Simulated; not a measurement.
# ThCl4 (I4_1/amd):V_Cl-H, thermodynamic levels from a 40-atom cell

Aim: at which Fermi levels does V_Cl-H in ThCl4 (I4_1/amd) change its charge? The model is a cell of 40 host atoms with 1 Cl taken out and 1 H put in.

Method: place-levels on PBEsol runs: charge-transition levels and formation energies with image-charge correction and potential alignment at the atomic sites.

### Step 1. Set-up

The cell holds 40 atoms: 8 Th, 31 Cl and 1 H. Its edges and angles: a = 11.295 Å, b = 11.295 Å, c = 11.947 Å, α = 58.1°, β = 58.1°, γ = 63.9°. It derives from ThCl4 (space group I4_1/amd). Nearest the centre at fractional (0.621, 0.306, 0.694): H40 at 1.03 Å, Th7 at 2.71 Å, Th4 at 2.89 Å, Cl35 at 3.13 Å, Cl23 at 3.16 Å, Cl18 at 3.46 Å, Cl29 at 3.46 Å, Cl12 at 3.61 Å.

The host's dielectric constants go in as inputs: (4.06, 4.06, 3.65) for the electrons alone, (11.69, 11.69, 6.61) with the ions, from a response run on this crystal (DFPT, PBEsol) at that run's own cell.

The cell's shortest repeat is 11.3 Å.

### Step 2. What was run first

A transition level is the Fermi level at which two charge states cost the same, so each charge needs its own total energy, at its own relaxed structure.

Each atom starts 0.03 Å or so off its site in a random direction: a symmetric start keeps its symmetry, and would miss off-centre moves and Jahn–Teller distortions. Forces are taken at one point at (¼, ¼, ¼). The cell holds 1 electron fewer than the neutral one, with a uniform background that keeps it neutral on the whole. The electron count is odd, so at least one spin is unpaired; this run locks the moment at 1 μB.

The sampling was tested on the host first: at the k-points planned (1x1x1 shifted 0.25 0.25 0.25) its energy lies -0.001 eV an atom from the dense-mesh value, under the bound of 0.02 eV set for this test; that bounds the host's error, not the defect's.

One of the inputs; charge, spin and start change from state to state.

Contents of qp1_M1.relax/input.yaml:

```yaml
crystal:
  lattice:
    - [0.0, 8.44763865, 7.49706721]
    - [8.44763865, 0.0, 7.49706721]
    - [8.44763865, 8.44763865, 0.0]
  atoms:
    - { symbol: Th, position: [0.125, 0.625, 0.875] }
    - { symbol: Th, position: [0.375, 0.875, 0.125] }
    - { symbol: Th, position: [0.625, 0.125, 0.375] }
    - { symbol: Th, position: [0.875, 0.375, 0.625] }
    - { symbol: Th, position: [0.0, 0.0, 0.0] }
    - { symbol: Th, position: [0.25, 0.25, 0.25] }
    - { symbol: Th, position: [0.5, 0.5, 0.5] }
    - { symbol: Th, position: [0.75, 0.75, 0.75] }
    - { symbol: Cl, position: [0.12067919, 0.80618994, 0.19381006] }
    - { symbol: Cl, position: [0.37067919, 0.05618994, 0.44381006] }
    - { symbol: Cl, position: [0.62067919, 0.30618994, 0.69381006] }
    - { symbol: Cl, position: [0.87067919, 0.55618994, 0.94381006] }
    - { symbol: Cl, position: [0.24567919, 0.43118994, 0.75432081] }
    - { symbol: Cl, position: [0.49567919, 0.68118994, 0.00432081] }
    - { symbol: Cl, position: [0.74567919, 0.93118994, 0.25432081] }
    - { symbol: Cl, position: [0.99567919, 0.18118994, 0.50432081] }
    - { symbol: Cl, position: [0.12932081, 0.44381006, 0.37067919] }
    - { symbol: Cl, position: [0.37932081, 0.69381006, 0.62067919] }
    - { symbol: Cl, position: [0.62932081, 0.94381006, 0.87067919] }
    - { symbol: Cl, position: [0.87932081, 0.19381006, 0.12067919] }
    - { symbol: Cl, position: [0.00432081, 0.81881006, 0.68118994] }
    - { symbol: Cl, position: [0.25432081, 0.06881006, 0.93118994] }
    - { symbol: Cl, position: [0.50432081, 0.31881006, 0.18118994] }
    - { symbol: Cl, position: [0.75432081, 0.56881006, 0.43118994] }
    - { symbol: Cl, position: [0.06881006, 0.25432081, 0.74567919] }
    - { symbol: Cl, position: [0.31881006, 0.50432081, 0.99567919] }
    - { symbol: Cl, position: [0.56881006, 0.75432081, 0.24567919] }
    - { symbol: Cl, position: [0.81881006, 0.00432081, 0.49567919] }
    - { symbol: Cl, position: [0.19381006, 0.87932081, 0.80618994] }
    - { symbol: Cl, position: [0.44381006, 0.12932081, 0.05618994] }
    - { symbol: Cl, position: [0.69381006, 0.37932081, 0.30618994] }
    - { symbol: Cl, position: [0.94381006, 0.62932081, 0.55618994] }
    - { symbol: Cl, position: [0.05618994, 0.37067919, 0.12932081] }
    - { symbol: Cl, position: [0.30618994, 0.62067919, 0.37932081] }
    - { symbol: Cl, position: [0.55618994, 0.87067919, 0.62932081] }
    - { symbol: Cl, position: [0.80618994, 0.12067919, 0.87932081] }
    - { symbol: Cl, position: [0.18118994, 0.99567919, 0.31881006] }
    - { symbol: Cl, position: [0.43118994, 0.24567919, 0.56881006] }
    - { symbol: Cl, position: [0.68118994, 0.49567919, 0.81881006] }
    - { symbol: Cl, position: [0.93118994, 0.74567919, 0.06881006] }
  supercell: [1, 1, 1]
  defects:
    - { vacancy: 10 }
    - { interstitial: { symbol: H, position: [0.574666, 0.379656, 0.620344] } }
total_charge: 1
basis:
  ecutwfc: 420
  xc_grid: 2
hamiltonian:
  xc: pbesol
kpoints:
  mp_grid: { grid: [1, 1, 1], shift: [0.25, 0.25, 0.25] }
magnetization:
  spin_polarized: true
  initial_magnetization: 1
  spin_locking: { lock_magnetization: hard }
scf:
  occupations: { method: fixed }
  max_iter: 100
output:
  forces: true
  charged_corrections:
    epsilon: [4.06, 4.06, 3.65]
    static_epsilon: [11.69, 11.69, 6.61]
    defect_position: [0.620679, 0.30619, 0.69381]
relax:
  f_tol: 0.02
  max_steps: 80
  random_displacement: { amplitude: 0.03, seed: 154 }
checkpoint:
  write: "../qp1_M1.relax.run"
  compress: false
  write_wavefunctions: true
  write_every: 100000
```

Command:

```
$ dft run input.yaml --threads 4 --pin off --max-ram 7536MiB --backend cpu --events-out ev --progress --plain --runs-dir out
```

The relaxed structure is kept and the sampling changed to a 2×2×2 shifted mesh.

The run of this state that the levels use, under PBEsol:

Contents of qp1_M1.point/input.yaml:

```yaml
crystal:
  checkpoint: "../qp1_M1.relax.run"
  host: checkpoint
total_charge: 1
basis:
  ecutwfc: 420
  xc_grid: 2
hamiltonian:
  xc: pbesol
kpoints:
  mp_grid: { grid: [2, 2, 2], shift: [0.5, 0.5, 0.5] }
magnetization:
  spin_polarized: true
  initial_magnetization: 1
  spin_locking: { lock_magnetization: hard }
scf:
  occupations: { method: fermi_dirac, width: 0.01 }
  max_iter: 100
output:
  forces: true
  eigenvalues: true
  charged_corrections:
    epsilon: [4.06, 4.06, 3.65]
    static_epsilon: [11.69, 11.69, 6.61]
    defect_position: [0.620679, 0.30619, 0.69381]
  eigenstates: { localisation: true }
  populations: true
  efg: {}
checkpoint:
  read: "../qp1_M1.relax.run"
  write: "../qp1_M1.point.run"
  compress: false
  write_wavefunctions: false
  write_every: 100000
```

Relaxations under PBEsol at one point at (¼, ¼, ¼); times on 4 threads of Arm Neoverse V1, shared host:

| charge | moment (μB) | occupations | outcome | steps | largest displacement against the far atoms (Å) | time |
| --- | --- | --- | --- | --- | --- | --- |
| 0 | 0 | fixed | converged | 11 | 0.97 | 81 s |
| 0 | 2 | fixed | converged | 24 | 1.50 | 11 min |
| +1 | 1 | fixed | converged | 18 | 1.34 | 5.6 min |

Single points under PBEsol at a 2×2×2 shifted mesh; times on 4 threads of Arm Neoverse V1, shared host:

| charge | moment (μB) | occupations | outcome | time |
| --- | --- | --- | --- | --- |
| 0 | 0 | fermi-dirac | converged | 51 s |
| 0 | 2 | fermi-dirac | converged | 3.1 min |
| +1 | 1 | fermi-dirac | converged | 1.7 min |

Distances (Å) from the ideal centre to the nearest atoms after relaxation with PBEsol:

| charge | moment (μB) | 1. | 2. | 3. | 4. | 5. | 6. |
| --- | --- | --- | --- | --- | --- | --- | --- |
| 0 | 0 | H 0.67 | Th 2.59 | Th 2.80 | Cl 2.99 | Cl 3.27 | Cl 3.31 |
| 0 | 2 | H 1.71 | Cl 2.28 | Th 2.90 | Cl 3.01 | Cl 3.32 | Th 3.34 |
| +1 | 1 | H 1.53 | Cl 2.51 | Th 2.89 | Cl 3.02 | Th 3.29 | Cl 3.34 |

### Step 3. Levels against the band edges, PBEsol

A charged cell interacts with its images and the background, and its potential has another zero than the host's. place-levels removes the first by a point-charge model, screened by the static dielectric constant since the ions have relaxed around the charge, and the second by comparing potentials at atoms far from the defect.

The host is a run of the defect-free crystal in the same cutoffs, grids and k-points, so that basis and sampling errors cancel in part in the differences. Its band edges come from a run of the primitive cell that searches the zone for them. Chemical potentials are energies per atom of Cl (Cl2 molecule) and H (H2 molecule), run with the same functional and cutoff.

Contents of levels.point.yaml:

```yaml
host:
  run: host.point.run
  levels_from: { run: edges.point.run }
states: [q0.point.run, q0_M2.point.run, qp1_M1.point.run]
geometry_from:
  q0.point.run: q0.relax.run
  q0_M2.point.run: q0_M2.relax.run
  qp1_M1.point.run: qp1_M1.relax.run
  host.point.run: host.relax.run
chemical_potentials:
  Cl:
    energy: -1060.711994
    dataset: "<sha256 of the dataset>"
  H:
    energy: -15.609288
    dataset: "<sha256 of the dataset>"
epsilon: [4.06, 4.06, 3.65]
static_epsilon: [11.69, 11.69, 6.61]
vertical:
  - { from: qp1_M1.point.run, to: qp1_M1.point_neutral.run }
```

Command:

```
$ dft place-levels levels.point.yaml -- --threads 4 --pin off --max-ram 7536MiB
```

Numbers of over 12 decimals in the logs are rounded to 6 here.

What it wrote:

```text
[... repeated set-up lines and file paths are left out, and long positions are rounded to six places ...]
(+1/0) 0.543 eV above the valence edge, 3.178 eV under the conduction edge
formation energy of charge +1: +2.347 eV with the Fermi level at the valence edge
formation energy of charge 0: +2.889 eV with the Fermi level at the valence edge
vertical +1 to 0: no energy, since no alignment is typed
  the change from vertical[0].from (qp1_M1.point.run) to vertical[0].to (qp1_M1.point_neutral.run): by its potential at epsilon [4.06, 4.06, 3.65] it stands at 0.447 0.423 0.696, with an rms radius of about 1.7 Å (1.3 0.6 1.0 Å across the planes of the cell's [...]
  edges by pbesol of host.levels_from (edges.point.run), its mesh sampled to repeats of 35.26 Å (the valence edge +0.105 eV and the conduction edge -0.011 eV from those of the host's own run), gap 3.721 eV; the host is sampled to repeats of 22.59 Å
  the defect's cells are sampled to repeats of 22.59 Å, like sampling
  charge +1: -137438.1682 eV with its correction of +0.006 eV, at epsilon [11.69, 11.69, 6.61], aligned at sites: -0.2043 eV, mean over 12 atomic sites at or beyond 5.65 Å from the defect at [0.6207, 0.3062, 0.6938], with +0.000000 for the charge's moments [...]
  charge 0: +0.000 eV for its dipole among its images, +0.190 omitted
  charge 0: states[1] (q0_M2.point.run) stands 3.082 eV higher, with a moment of 2.00 μB against 0.00
  states[1] (q0_M2.point.run): levels filled in part (TS 0.012 eV): its energy is of no whole electron's
  of states[2] (qp1_M1.point.run): stability_check_not_made
  of states[0] (q0.point.run): the far atoms show a dipole or second moment of the defect's charge, for which the correction takes or leaves out 0.19 eV: further moments aren't read, and the relaxed atoms' own pattern can pass for one, so compare a larger [...]
  of states[1] (q0_M2.point.run): its displacements don't fall off away from the defect: farther atoms stand 0.103 Å off the host's places. [...]
  of vertical[0].from (qp1_M1.point.run): stability_check_not_made
```

Run time: 0.28 s. Hardware: 4 threads of Arm Neoverse V1, shared host.

Under PBEsol the gap is 3.72 eV, (+1/0) 0.54 eV.

Levels between the charges placed, in eV above the valence top:

|  | gap (eV) | (+1/0) |
| --- | --- | --- |
| PBEsol | 3.72 | 0.54 |

Corrections by state:

| charge | moment (μB) | image terms and alignment (eV) | band filling (eV) | ε used | over the lowest of its charge, as the program ranks them, band filling apart (eV) |
| --- | --- | --- | --- | --- | --- |
| +1 | 1.0 | 0.006 | - | principal values (6.61, 11.69, 11.69) | 0.000 |
| 0 | 0.0 | 0.000 | - | - | 0.000 |
| 0 | 2.0 | 0.000 | - | - | 3.082 |

The charged structures listed were also run neutral, and place-levels reads from each pair, by the potential or the spins, how wide the charge is by which they differ; that can be the carrier of either run.

| charge | rms radius (Å) | spread where it is widest against the cell (Å) | wide from (Å) | reading |
| --- | --- | --- | --- | --- |
| +1 | 1.7 | 1.30 | 1.62 | narrow |

The neutral runs of these pairs need not share the spin of the lowest neutral state, and very wide values only mean spread over the cell.

From the program's caveats on the states, each cut to its opening words:

- charge +1 (1 μB): flagged: stability check not made
- charge 0: the far atoms show a dipole or second moment of the defect's charge, for which the correction takes or leaves out 0.19 eV: further moments aren't read, and the [...]
- charge 0: its displacements don't fall off away from the defect: farther atoms stand 0.096 Å off the host's places
- charge 0 (2 μB): its displacements don't fall off away from the defect: farther atoms stand 0.103 Å off the host's places
- charge 0 (2 μB): its moments are held at its close (magnetization.spin_locking), by a field of 0.872 eV a Bohr magneton, and its energy and levels are of the state that this [...]

The host's formation energy from the elements is -2.248 eV per atom; it sets how far the chemical potentials can move.

Limit set by the element alone; other compounds of these elements are not counted. Chemical potentials from the elements' reference states: Cl 0.00 eV, Th -11.24 eV, H 0.00 eV. Formation energy by charge state (Cl-rich; gap 3.72 eV):

| charge | at valence top (eV) | at conduction bottom (eV) | correction included (eV) |
| --- | --- | --- | --- |
| +1 | 2.35 | 6.07 | 0.01 |
| 0 | 2.89 | 2.89 | 0.00 |

```json
{"Fermi level (eV)": "0.00", "lowest formation energy (eV)": "2.35"}
{"Fermi level (eV)": "0.34", "lowest formation energy (eV)": "2.68"}
{"Fermi level (eV)": "0.68", "lowest formation energy (eV)": "2.89"}
{"Fermi level (eV)": "1.01", "lowest formation energy (eV)": "2.89"}
{"Fermi level (eV)": "1.35", "lowest formation energy (eV)": "2.89"}
{"Fermi level (eV)": "1.69", "lowest formation energy (eV)": "2.89"}
{"Fermi level (eV)": "2.03", "lowest formation energy (eV)": "2.89"}
{"Fermi level (eV)": "2.37", "lowest formation energy (eV)": "2.89"}
{"Fermi level (eV)": "2.71", "lowest formation energy (eV)": "2.89"}
{"Fermi level (eV)": "3.04", "lowest formation energy (eV)": "2.89"}
{"Fermi level (eV)": "3.38", "lowest formation energy (eV)": "2.89"}
{"Fermi level (eV)": "3.72", "lowest formation energy (eV)": "2.89"}
```

Limit set by the element alone; other compounds of these elements are not counted. Chemical potentials from the elements' reference states: Th 0.00 eV, Cl -2.81 eV, H 0.00 eV. Formation energies (Th-rich), with the Fermi level at the valence top and at the conduction bottom (gap 3.72 eV):

| charge | at valence top (eV) | at conduction bottom (eV) | correction included (eV) |
| --- | --- | --- | --- |
| +1 | -0.46 | 3.26 | 0.01 |
| 0 | 0.08 | 0.08 | 0.00 |

Fermi level (eV), lowest formation energy (eV) and a bar from the least value:
```
     0.00      -0.46 
     0.34      -0.13 ###################
     0.68       0.08 ##############################
     1.01       0.08 ##############################
     1.35       0.08 ##############################
     1.69       0.08 ##############################
     2.03       0.08 ##############################
     2.37       0.08 ##############################
     2.71       0.08 ##############################
     3.04       0.08 ##############################
     3.38       0.08 ##############################
     3.72       0.08 ##############################
```

(Continued in part 2 of 2.)

[Logs are printed without paths, hosts, clocks, repeated set-up lines and the standing remarks that a program may print on its own settings, such as how far it seeks lower states.]

[Hosts, paths, dates, database ids (printed as entryN), source tags and the programs' standing remarks are cut or masked in the printed files.]

[Where a table of states has a column of steps, it counts the stored structures, which are thinned; the runs took as many ionic steps or more.]

[A defect's name tells the site on which it was built; relaxed atoms can leave that site.]

[For some hosts the program warned that the k-mesh of the response run may be too coarse for force constants and the static dielectric constant; such warnings are not shown here.]
